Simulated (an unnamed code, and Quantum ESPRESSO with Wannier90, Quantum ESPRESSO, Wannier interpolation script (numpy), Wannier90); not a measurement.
# Do two codes agree on the Hall response of TaP?

Aim: run one cell of TaP through two programs and see how far the Hall conductivities agree.

Method: PBE, plane waves, spinors with spin–orbit coupling; Wannier interpolation, in the unnamed code, and Quantum ESPRESSO with Wannier90.

## 1. The structure

Symmetry: P-6m2, No. 187, hexagonal system. Conventional cell: a = 3.320 Å, b = 3.320 Å, c = 3.312 Å, α = 90.00°, β = 90.00°, γ = 120.00°. Nearest to Ta lie 6 P at 2.53 Å. Nearest to P lie 6 Ta at 2.53 Å. Farther neighbours are not listed.

The cell is taken from the Materials Project. The cell comes from a database of computed structures and need not be a phase that has been made.

## 2. Self-consistent run, the unnamed code

A spin Hall current needs spin–orbit coupling here, so the states are spinors from the start. The run fixes the density and the energy scale for the windows of the Wannier step. A path through the zone is solved too, as a test for the model.

Input file input.yaml:

```yaml
crystal:
  lattice:
    - [3.3203021954, 0.0, 0.0]
    - [-1.6601510977, 2.8754660495, 0.0]
    - [0.0, 0.0, 3.31201095]
  atoms:
    - { symbol: Ta, position: [0.66666667, 0.33333333, 0.0] }
    - { symbol: P, position: [0.0, 0.0, 0.5] }
kpoints:
  mp_grid: { grid: [7, 7, 6] }
  band_path:
    path:
      - [0.0, 0.0, 0.0]
      - [0.5, 0.0, 0.0]
      - [0.3333333333, 0.3333333333, 0.0]
      - [0.0, 0.0, 0.0]
      - [0.0, 0.0, 0.5]
      - [0.5, 0.0, 0.5]
    npoints: 15
scf:
  occupations: { method: fermi_dirac, width: 0.05 }
  n_extra_bands: 18
  max_iter: 120
hamiltonian:
  xc: pbe
  pseudopotentials: { kind: nc_fr }
magnetization:
  noncollinear: true
  spin_orbit: true
basis:
  ecutwfc: 630.0
output:
  write_bands: true
  eigenvalues: true
checkpoint:
  write: ck
```

The run is started by

```
$ dft run input.yaml --threads 2 --pin off --max-ram 6144MiB --backend cpu --events-out ev --progress --plain --runs-dir out
```

Numbers of over 12 decimals in the logs are rounded to 6 here.

The log of the run:

```text
Warning: basis.ecutwfc = 630 eV is below the records' recommended 789.130201 eV, and the density's cutoff is lower with it unless basis.ecutrho_ratio is high enough to keep the records' density cutoff: compare with a run at a higher cutoff
scf.n_extra_bands = 18 over 18 filled bands (N_el = 18.0): the run solves 36 bands
Engine: dft, aarch64-unknown-linux-gnu
Pseudopotentials: kind: nc_fr
[...]
k-point 0: bands = [... 14 lower, 13.4473, 13.4473, 15.0159, 15.0159, 17.7489, 17.7489, 18.0293, 18.0293, ... 14 higher]
  k-point 1: bands = [... 14 lower, 13.6511, 13.6511, 15.5521, 15.5521, 16.5993, 16.6476, 16.6476, 16.9130, ... 14 higher]
  k-point 2: bands = [... 14 lower, 14.0017, 14.0954, 15.2953, 15.6149, 15.6149, 15.6972, 17.2951, 17.2951, ... 14 higher]
  k-point 31: bands = [... 14 lower, 12.7672, 12.8369, 15.0221, 15.0541, 19.0866, 19.0876, 19.5768, 19.6685, ... 14 higher]
[key lines of the parts left out:]
SCF converged after 7 iterations
Magnetization: |M| = 0.0000 μB,  M = (+0.0000, +0.0000, +0.0000) μB
Free energy (F): -1965.416408 eV
Fermi energy:    15.729829 eV
```

The job ended after 16 s (2 threads of Arm Neoverse V1, shared host; peak memory 0.37 GiB).

Numbers from this step:

```
Fermi energy : 15.73 eV
```

The run, held to time reversal, converged; its Fermi energy lies at 15.73 eV on this program's zero.

The cutoff lies under the one recommended for these potentials, to save time; total energies need not be converged at it.

## 3. Overlaps and projections

Hall sums need up to millions of k-points, far too many to solve directly. Wannier functions carry the Hamiltonian from a coarse mesh to any point. States in the frozen window are kept exactly on the mesh, and the wide outer window gives the s and p orbitals states to project on.

Trial orbitals: Ta 6s, Ta 6p, Ta 5d, P 3s and P 3p (26 spinor functions). The windows are counted from the Fermi energy of the run before: outer to 39.5 eV above it, frozen to 3.0 eV.

input.yaml, the sections that differ from step 2:

```yaml
kpoints:
  mp_grid: { grid: [7, 7, 6] }
checkpoint:
  read: ck
  post_process_only: true
output:
  wannier:
    kmesh: [5, 5, 4]
    projections:
      - { species: Ta, l: s, shell: 6 }
      - { species: Ta, l: p, shell: 6 }
      - { species: Ta, l: d, shell: 5 }
      - { species: P, l: s, shell: 3 }
      - { species: P, l: p, shell: 3 }
    seedname: w
    disentanglement: { window: [2.05, 55.22], frozen_window: [2.05, 18.73] }
# crystal, scf, hamiltonian, magnetization, basis: as in step 2
```

The log of the run:

```text
[...]
Ta: the file doesn't list 6p, so it is added from the neutral free atom
[...]
Crystal: 2 atoms, lattice volume = 31.621 Å³
Basis set: ecut = 630 eV, 1141 PW (Γ)
Bands: 36, of which v1, the nominal top of the filled ones, is band 18 counted from 1 (17 counted from 0)
Symmetry: 12 space group operations + 12 with time reversal
[...]
k-points: 32 of 294 (time reversal used)
[...]
--- Band table (eV; the first three rows and the last of 32) ---
  k-point 0: bands = [... 14 lower, 13.4473, 13.4473, 15.0159, 15.0159, 17.7489, 17.7489, 18.0293, 18.0293, ... 14 higher]
  k-point 1: bands = [... 14 lower, 13.6511, 13.6511, 15.5521, 15.5521, 16.5993, 16.6476, 16.6476, 16.9130, ... 14 higher]
  k-point 2: bands = [... 14 lower, 14.0017, 14.0954, 15.2953, 15.6149, 15.6149, 15.6972, 17.2951, 17.2951, ... 14 higher]
  k-point 31: bands = [... 14 lower, 12.7672, 12.8369, 15.0221, 15.0541, 19.0866, 19.0876, 19.5768, 19.6685, ... 14 higher]
[key lines of the parts left out:]
Magnetization: |M| = 0.0000 μB,  M = (+0.0000, +0.0000, +0.0000) μB
Free energy (F): -1965.416408 eV
Fermi energy:    15.729829 eV
```

Elapsed: 41 s, on 2 threads; peak memory 0.68 GiB.

The run warns that some states missed the solver's threshold; the test on the path below shows whether that reached the model.

The run wrote the overlaps, projections and energies for the next step.

## 4. Sums over the zone

The spin Berry curvature peaks sharply where spin–orbit coupling splits states near the Fermi energy, so the sum is repeated on finer meshes, and a temperature smooths the occupation step.

A script picks the subspace from the projections, lowers the spread by a short descent, and takes spin and orbital operators from the orthonormalised projections. Pairs of states closer than 0.02 eV are damped in the spin and orbital sums (the key broadening serves the optics alone). Meshes are rounded to multiples of the Wannier mesh, and the results are averaged over the point group, which imposes its zeros and equalities. The tops of the windows are set anew from the energies on the Wannier mesh. 

Input file berry.in:

```
seed = w
model = projections
fermi_energy = 15.72983
temperature = 100
threads = 2
electrons = 10
meshes = 30 30 24  60 60 48  90 90 72
reduce_mesh = true
outer_window = 2.05 54.78
frozen_window = 2.05 18.73
subspace_iterations = 15
spread_steps = 150
start = atomic
broadening = 0.05
plane = -0.0 -0.5 -0.5  0 1 0  0 0 1
plane_points = 61
node_window = 0.2
node_mesh = 14
bands_file = bands.tsv
path = 0 0 0  0.5 0 0  0.33333333 0.33333333 0  0 0 0  0 0 0.5  0.5 0 0.5
check_window = 1.5
```

The run is started by

```
$ python berry.py berry.in
```

The log of the run:

```text
Wannier interpolation of Berry-phase quantities

 bands 74, functions 26, k-points 100 (5 5 4), neighbours 8
 states in the outer window: 58 to 64; frozen: 10 to 14
 subspace: Omega_I = 24.2428 A^2 after 15 iterations; least singular value of the projections 9.45e-02; spread descent 74 steps; share on the trial orbitals 0.9790
 total spread 35.4915 A^2
   n      centre (A)                     spread (A^2)
   1    1.6598    1.8254    0.0000     1.3382
   2    1.6603    1.8254    0.0000     1.3382
   3    1.6602    1.3316    0.0001     1.7197
   4    1.6602    1.3316    0.0000     1.7197
   5    1.6610    1.4164    0.0000     1.8523
   6    1.6598    1.4164    0.0000     1.8523
[...]
sums are averaged over 24 operations of the point group (12 with time reversal)
 Fermi level of the model for 10 electrons at 100 K: 15.6359 eV (-94 meV from the typed one)

 bands on the path within 1.5 eV of the Fermi level: miss against the run's own, r.m.s. 14.3 meV, largest 61 meV (508 levels)
 model ready after 14 s

 anomalous Hall conductivity at the Fermi level (S/cm)
   mesh            T = 0: yz          zx          xy    |  T: yz          zx          xy       seconds   points summed
   30   30   24          0.0         0.0         0.0  |         0.0         0.0         0.0      13.5     21600
   60   60   48          0.0         0.0         0.0  |         0.0         0.0         0.0       8.4     13300
   90   90   72          0.0         0.0         0.0  |         0.0         0.0         0.0      22.7     37000
 mesh 30 30 24: spin Hall z:xy x:yz y:zx    -152.3    -278.1    -277.1; orbital    2528.1    1822.5    2088.3; Nernst   0.000   0.000   0.000
 mesh 60 60 48: spin Hall z:xy x:yz y:zx    -172.1    -286.5    -333.5; orbital    2526.7    1819.5    2091.7; Nernst   0.000   0.000   0.000
 mesh 90 90 72: spin Hall z:xy x:yz y:zx    -187.5    -276.7    -313.0; orbital    2524.0    1813.8    2082.9; Nernst   0.000   0.000   0.000
 largest part removed by the averaging on the shifted mesh 30 30 24 (noise of model and mesh): ahc 3, shc 17, ohc 43

 at the Fermi level, T = 100 K: states below 9.999, density of states 0.335 /eV a cell
[...]
plasma energies xx yy zz (eV):    1.531    1.531    2.217
[...]
spin Hall conductivity ((hbar/e) S/cm); rows current, columns field
   x         0.0        0.0        0.0
             0.0        0.0     -276.7
             0.0      313.0        0.0
   y         0.0        0.0      276.7
             0.0        0.0        0.0
          -313.0        0.0        0.0
   z         0.0     -187.5        0.0
           187.5        0.0        0.0
             0.0        0.0        0.0
 orbital (atom-centred) Hall conductivity ((hbar/e) S/cm); rows current, columns field
   x         0.0        0.0        0.0
             0.0        0.0     1813.8
             0.0    -2082.9        0.0
   y         0.0        0.0    -1813.8
             0.0        0.0        0.0
          2082.9        0.0        0.0
   z         0.0     2524.0        0.0
         -2524.0        0.0        0.0
             0.0        0.0        0.0
[...]
curvature map on 61 x 61 points: largest |Omega| x y z (A^2)       25.8        0.1        0.1

 touching points of neighbouring bands within 0.2 eV: 1 found (0 s; the search isn't exhaustive)
    k (fractional)              lower band  E-EF (eV)  Chern number
   0.0000   0.0249  -0.5000       11      -0.021 line or unresolved

 done after 62 s
```

Wall time 62 s (2 threads); peak memory 0.38 GiB.

Counting electrons on the dense mesh moves the Fermi energy by -94 meV from the typed one; the mesh and smearing of the self-consistent run and the miss of the model all enter. All sums of the script use the moved value.

The model follows the run's bands within 1.5 eV of the Fermi energy to 14 meV r.m.s. and 61 meV at worst, inside the 50 and 400 meV that were set as limits.

On the meshes from coarse to fine the spin Hall component z:xy at 100 K reads -152, -172 and -188 (hbar/e) S/cm. The last step changes it by about 8 %, in the same direction as the step before and not much less, so it is still drifting.

T = 100 K, mesh [90, 90, 72]. The spin Hall conductivity by shift of the Fermi energy, zero at the neutral filling; values in (hbar/e) S/cm:

| shift of the Fermi energy (eV) | z:xy | x:yz | y:zx |
| --- | --- | --- | --- |
| -1.50 | -253 | -471 | -1176 |
| -1.35 | -124 | -362 | -378 |
| -1.20 | -96.3 | -469 | -90.8 |
| -1.05 | -119 | -570 | -152 |
| -0.95 | -121 | -619 | -159 |
| -0.80 | -92.7 | -583 | -199 |
| -0.65 | -37.4 | -473 | -182 |
| -0.50 | -93.8 | -410 | -261 |
| -0.35 | -364 | -303 | -318 |
| -0.20 | -478 | -255 | -364 |
| -0.05 | -340 | -254 | -298 |
| 0.00 | -188 | -277 | -313 |
| 0.05 | -93.9 | -317 | -369 |
| 0.20 | 42.2 | -337 | -327 |
| 0.35 | 86.8 | -447 | -366 |
| 0.50 | 11.6 | 29.2 | -237 |
| 0.65 | -21.9 | 102 | -59 |
| 0.80 | 30.2 | 170 | 54.8 |
| 0.95 | 94.4 | 247 | 111 |
| 1.05 | 111 | 305 | 147 |
| 1.20 | 176 | 383 | 162 |
| 1.35 | 198 | 492 | 127 |
| 1.50 | 237 | 429 | 120 |

## 5. SCF on spinors, Quantum ESPRESSO

The second program starts from the same cell.

Input file scf.in:

```
&control
  calculation = 'scf', prefix = 'w', outdir = './tmp', pseudo_dir = './pseudo'
/
&system
  ibrav = 0, nat = 2, ntyp = 2
  ecutwfc = 49
  occupations = 'smearing', smearing = 'mp', degauss = 0.009996
  nbnd = 37
  noncolin = .true., lspinorb = .true.
/
&electrons
  conv_thr = 1e-09, mixing_beta = 0.2, mixing_mode = 'plain', electron_maxstep = 100
/
CELL_PARAMETERS angstrom
 3.32030220 0.00000000 0.00000000
 -1.66015110 2.87546605 0.00000000
 0.00000000 0.00000000 3.31201095
ATOMIC_SPECIES
 Ta 1.0 Ta.upf
 P 1.0 P.upf
ATOMIC_POSITIONS crystal
 Ta 0.66666667 0.33333333 0.00000000
 P 0.00000000 0.00000000 0.50000000
K_POINTS automatic
 7 7 6 0 0 0
```

The run is started by

```
$ OMP_NUM_THREADS=1 mpirun -n 2 pw.x -nk 2 -in scf.in > scf.out
```

The log of the run:

```text
[excerpt: banner, timings and solver notes left out]
Program PWSCF v.7.5 starts
     bravais-lattice index     =            0
     lattice parameter (alat)  =       6.2745  a.u.
     unit-cell volume          =     213.3901 (a.u.)^3
     number of atoms/cell      =            2
     number of atomic types    =            2
     number of electrons       =        18.00
     number of Kohn-Sham states=           37
[...]
Called by electrons:
     Called by c_bands:
     Called by *egterg:
     Called by h_psi:
     General routines
     Parallel routines
=------------------------------------------------------------------------------=
   JOB DONE.
=------------------------------------------------------------------------------=
=------------------------------------------------------------------------------=
   JOB DONE.
=------------------------------------------------------------------------------=
[key lines of the parts left out:]
!    total energy              =    -144.45587534 Ry
the Fermi energy is    15.7513 ev
convergence has been achieved in  11 iterations
```

Read from the output:

```
Fermi energy : 15.75 eV
```

The run, held to time reversal, converged; its Fermi energy lies at 15.75 eV on this program's zero.

## 6. States on the Wannier mesh

This interface needs every point of a uniform mesh, without symmetry, and many empty states for the outer window.

Input file nscf.in:

```
&control
  calculation = 'nscf', prefix = 'w', outdir = './tmp', pseudo_dir = './pseudo', verbosity = 'low'
/
&system
  ibrav = 0, nat = 2, ntyp = 2
  ecutwfc = 49
  occupations = 'smearing', smearing = 'mp', degauss = 0.009996
  nbnd = 62
  noncolin = .true., lspinorb = .true.
  nosym = .true., noinv = .true.
/
&electrons
  conv_thr = 1e-09, mixing_beta = 0.2, mixing_mode = 'plain', electron_maxstep = 100, diago_full_acc = .true.
/
CELL_PARAMETERS angstrom
 3.32030220 0.00000000 0.00000000
 -1.66015110 2.87546605 0.00000000
 0.00000000 0.00000000 3.31201095
ATOMIC_SPECIES
 Ta 1.0 Ta.upf
 P 1.0 P.upf
ATOMIC_POSITIONS crystal
 Ta 0.66666667 0.33333333 0.00000000
 P 0.00000000 0.00000000 0.50000000
K_POINTS crystal
100
 0.0000000000 0.0000000000 0.0000000000 0.01000000
 0.0000000000 0.0000000000 0.2500000000 0.01000000
 0.0000000000 0.0000000000 0.5000000000 0.01000000
 ... (the rest of the uniform mesh)
```

The run is started by

```
$ OMP_NUM_THREADS=1 mpirun -n 2 pw.x -nk 2 -in nscf.in > nscf.out
```

The log of the run:

```text
[excerpt: banner, timings and solver notes left out]
[banner, memory and clock lines left out]
     bravais-lattice index     =            0
     lattice parameter (alat)  =       6.2745  a.u.
     unit-cell volume          =     213.3901 (a.u.)^3
     number of atoms/cell      =            2
     number of atomic types    =            2
     number of electrons       =        18.00
     number of Kohn-Sham states=           62
     kinetic-energy cutoff     =      49.0000  Ry
     charge density cutoff     =     196.0000  Ry
[...]
Dense  grid:     9855 G-vectors     FFT dimensions: (  27,  27,  27)
     The potential is recalculated from file :
     ./tmp/w.save/charge-density
     Starting wfcs are   28 randomized atomic wfcs +   34 random wfcs
     Band Structure Calculation
     End of band structure calculation
     Number of k-points >= 100: set verbosity='high' to print the bands.
     the Fermi energy is    15.8879 ev
     (compare with:    15.7513 eV, computed in scf)
     XML data file, pseudopotentials, collected wavefunctions
```

## 7. The interface to Wannier90

Overlaps between neighbouring points give spreads and the position operator; the spin matrices serve the spin current.

Input file pw2wan.in:

```
&inputpp
  outdir = './tmp', prefix = 'w', seedname = 'w'
  write_mmn = .true., write_amn = .true., write_spn = .true., spn_formatted = .true.
/
```

The run is started by

```
$ OMP_NUM_THREADS=1 mpirun -n 2 pw2wannier90.x -in pw2wan.in > pw2wannier90.out
```

The log of the run:

```text
[excerpt: banner, timings and solver notes left out]
[banner, memory and clock lines left out]
     Reading nscf_save data
     ./tmp/w.save/
     IMPORTANT: XC functional enforced from input :
     Exchange-correlation= PBE
                           (   1   4   3   4   0   0   0)
     Any further DFT definition will be discarded
     Please, verify this is what you really want
     Reading collected, re-writing distributed wavefunctions
      Spin CASE ( non-collinear )
  Wannier mode is: standalone
  -----------------
  *** Reading nnkp
  -----------------
[...]
0.500005    0.288672    0.000000  1  1  1    1.000000
[... cut ...]
  *** Compute  A projections
  Number of local k points =      100
  AMN calculated
  ---------------
  *** Compute  M
  ---------------
  Number of local k points =      100
  MMN calculated
  ------------------
  *** Compute  Spin
  ------------------
  Number of local k points =      100
  SPIN calculated
  *** Orbital terms are not computed
  *** SHC terms are not computed
  ----------------
  *** Write bands
  ----------------
  *** Plot info is not printed
  *** Parity info is not printed
  ------------
  *** Stop pp
  ------------
     Internal routines:
     Internal routines:
```

## 8. Wannier90

The subspace is chosen for smoothness across the zone with the frozen states kept; with no localisation steps the functions are the projections of the trial orbitals on that subspace.

Input file w.win:

```
num_wann = 26
num_bands = 54
exclude_bands = 1-8
dis_win_max = 47.9
dis_froz_max = 18.75
dis_num_iter = 40
dis_conv_tol = 1e-7
dis_mix_ratio = 0.8
num_iter = 0
conv_tol = 1e-6
conv_window = 4
num_print_cycles = 50
guiding_centres = true
spinors = true
spn_formatted = true
write_u_matrices = true
begin projections
f=0.666667,0.333333,0.000000:s;p;d
f=0.000000,0.000000,0.500000:s;p
end projections
begin unit_cell_cart
ang
 3.32030220 0.00000000 0.00000000
 -1.66015110 2.87546605 0.00000000
 0.00000000 0.00000000 3.31201095
end unit_cell_cart
begin atoms_frac
Ta 0.66666667 0.33333333 0.00000000
P 0.00000000 0.00000000 0.50000000
end atoms_frac
mp_grid = 5 5 4
begin kpoints
 0.0000000000 0.0000000000 0.0000000000
 0.0000000000 0.0000000000 0.2500000000
 0.0000000000 0.0000000000 0.5000000000
 ... (the rest of the uniform mesh)
end kpoints
```

The run is started by

```
$ OMP_NUM_THREADS=1 mpirun -n 2 wannier90.x w > wannier90.out
```

The log of the run:

```text
[excerpt: banners, tables of k-points and intermediate centres left out]
                                    SYSTEM
                                    ------
                              Lattice Vectors (Ang)
                    a_1     3.320302   0.000000   0.000000
                    a_2    -1.660151   2.875466   0.000000
                    a_3     0.000000   0.000000   3.312011
                   Unit Cell Volume:      31.62115  (Ang^3)
                        Reciprocal-Space Vectors (Ang^-1)
                    b_1     1.892353   1.092551  -0.000000
[...]
 All done: wannier90 exiting
```

Wannier90's subspace iteration was stopped at its cap, which is common practice; the check of the interpolation is the first test of the model.

This step gave:

```
gauge-invariant spread : 25.71 Å²
diagonal spread        : 0.04732 Å²
off-diagonal spread    : 19.58 Å²
total spread           : 45.33 Å²
```

Interpolated by postw90 (geninterp) along a path through the zone, the model misses the run's bands near the Fermi energy by 19 meV r.m.s. (84 meV at most).

(Continued in part 2 of 2.)

[Logs and program files are shortened in this print: banners, set-up blocks, solver, clock and traceback lines can be left out without a mark of their own.]

[Logs are printed without paths, hosts, clocks, repeated set-up lines and the standing remarks that a program may print on its own settings, such as how far it seeks lower states.]

[Hosts, paths, dates, database ids (printed as entryN), source tags and the programs' standing remarks are cut or masked in the printed files.]

[Where a cell is said to come from a database of computed structures, the database is the Materials Project.]

[Lattice constants of own cells that a recipe calls measured were typed without a cited source.]
